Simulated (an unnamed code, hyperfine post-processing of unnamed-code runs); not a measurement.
# A contact shift by hand: 23Na in Na3MnF6

A spin-polarised calculation (DFT, PBEsol+U, plane-wave PAW, default files (PAW set soft_2), collinear spin, scalar-relativistic; the unnamed code) with all Mn moments parallel (S = 2 each) puts a spin density ρ↑ − ρ↓ of 0.01961 e/Å³, counted along the moments, at one Na nucleus (4 Mn through links of 82 to 89° (2), 92 to 95° (3), 106 to 108° (2) and 126° (1)). Take g = 2, spin-only moments and Θ = 0 K (a pure Curie law); γ/2π of 23Na is 11.2688 MHz/T.

**Task.** Find the contact field, the hyperfine constant and the contact shift at 320 K and 290 K, supposing that the crystal is a paramagnet with these local moments at both.

1. A spin density ρ_s carries a moment density μB ρ_s, and the contact field is B_c = (2μ₀/3) μB ρ_s. For 1 e/Å³ that is 7.769 T, so B_c = 0.1524 T.

2. With H = A S·I summed over the ions, A = γB_c/(2πS) = 11.2688 × 0.1524 / 2 = 0.859 MHz.

3. In a field B0 the paramagnet reaches only a fraction of saturation, M/M_sat = g μB (S + 1) B0 / [3 k_B (T − Θ)]. At 320 K this is 4.1982e-03 per tesla, or 3.95 % at 9.4 T.

4. The shift is that fraction of B_c over B0, so B0 drops out: δ = 0.1524 × 4.1982e-03 × 10⁶ = 640 ppm at 320 K.

5. At 290 K it scales by (320 − Θ)/(290 − Θ) = 1.103, to 706 ppm.

6. The sign says that the spin at the nucleus is parallel to the Mn moments, as where half-filled orbitals delocalise onto the site. Over this level and the 2 others of the session's ladder with the same moment and an open gap (any hybrids aside), the field runs from 0.119 to 0.188 T. Orbital and pseudocontact parts are not included.

Cost of the run (unnamed code, SCF and fields at the nuclei, PBEsol+U, spin-polarised, Na3MnF6, 20 atoms, k-mesh 5×4×3, cutoff 420 eV): 42 s of wall time on 4 threads of Arm Neoverse V1, shared host.

[Hosts, paths, dates, database ids (printed as entryN), source tags and the programs' standing remarks are cut or masked in the printed files.]
